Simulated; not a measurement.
Computed results, one entry a study.

```json
{"subject": "InP (F-43m): thermal expansion from first principles", "lattice_ang": [[0.0, 2.9135, 2.9135], [2.9135, 0.0, 2.9135], [2.9135, 2.9135, 0.0]], "atoms": [["In", 0.0, 0.0, 0.0], ["P", 0.25, 0.25, 0.25]], "method": "DFT LDA, scalar-relativistic, plane waves, PAW", "program": "unnamed code", "settings_of_one_run": "cutoff 487.2 eV, 8×8×8 k-mesh, fixed occupations, highest temperature 800 K, menu sort converge, 4×4×4 q-mesh", "cost": "8 runs, 52 min in all on 4 threads of Arm Neoverse V1, shared host (the runs of this entry)", "notes": "The database entry behind the starting cell differs from later determinations by our own check (0.1 to 0.3 % short, probably kX units). The program’s warnings: phonon interpolation lacks quadrupole term and thermal expansion settings.", "results": {"settings_of_these_figures": "LDA, 487.2 eV, k 8×8×8, q 4×4×4", "volume_expansion_coefficient_at_298_k": "13.35 1e-6/K", "c_p_at_298_k": "22.57 J/mol-atom/K", "entropy_at_298_k": "31.91 J/mol-atom/K", "isothermal_bulk_modulus_at_298_k": "68.25 GPa", "grueneisen_parameter_at_298_k": "0.6062", "volume_at_298_k": "24.87 Å³/atom", "principal_linear_expansion_coefficients_at_298_k": "4.451, 4.451, 4.451 1e-6/K"}}
```

[Logs are printed without paths, hosts, clocks, repeated set-up lines and the standing remarks that a program may print on its own settings, such as how far it seeks lower states.]

[Hosts, paths, dates, database ids (printed as entryN), source tags and the programs' standing remarks are cut or masked in the printed files.]

[A step with changed settings may run another functional than the one named; its input shows which.]
